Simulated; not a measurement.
G0W0 rungs for HgS (P3_221).

```
Hg S
1.0
     4.43071    0.00000    0.00000
    -2.21535    3.83711    0.00000
     0.00000    0.00000    9.74559
Hg S
3 3
Direct
  0.24155 0.00000 0.66667
  0.75845 0.75845 0.00000
  0.00000 0.24155 0.33333
  0.54349 0.00000 0.16667
  0.45651 0.45651 0.50000
  0.00000 0.54349 0.83333
```

The cell and positions are those that the Materials Project relaxed with its own functionals (PBE, PBE+U or r2SCAN), kept fixed. Spin-orbit coupling is left out unless a run names it. PAW set soft_2, made with PBE.

Runs so far (start PBE, default PAW files, 6×6×2 mesh). Times are wall times on 1 × NVIDIA H100 80GB HBM3 (shared by 3 runs) with 3 threads of AMD EPYC 7R13 (Zen 3), shared host, good to a factor of about two.

```csv
bands summed,cutoff (eV),gap on the mesh (eV),time
200,57,2.625,12 s
496,114,2.657,36 s
```

**Question.** What should the next rung give, with 1024 bands and screening to 190 eV, and where is the limit?

The error falls about as one over the bands when the cutoff rises with them. A line through the two highest rungs given predicts 2.667 eV; the run gave 2.667 eV, close to it. The two highest rungs put the limit near 2.677 eV, the pair below near 2.678 eV; their difference is a rough measure of what is unsettled in bands and cutoff; the mesh is a separate error.

Gaps are over the mesh's points; an edge off the mesh would be missed. Limits: not at the basis limit; no spin-orbit coupling.

[Paths, hosts, dates, memory and timing lines, banners, echoed tables and standing remarks are left out of the program output.]

[Logs are printed without paths, hosts, clocks, repeated set-up lines and the standing remarks that a program may print on its own settings, such as how far it seeks lower states.]

[Runs of the session that timed out or met a known fault of the program may be left out.]

[Cells called generated may have been cut or substituted from an entry of the Crystallography Open Database or the Materials Project.]

[Hosts, paths, dates, database ids (printed as entryN), source tags and the programs' standing remarks are cut or masked in the printed files.]
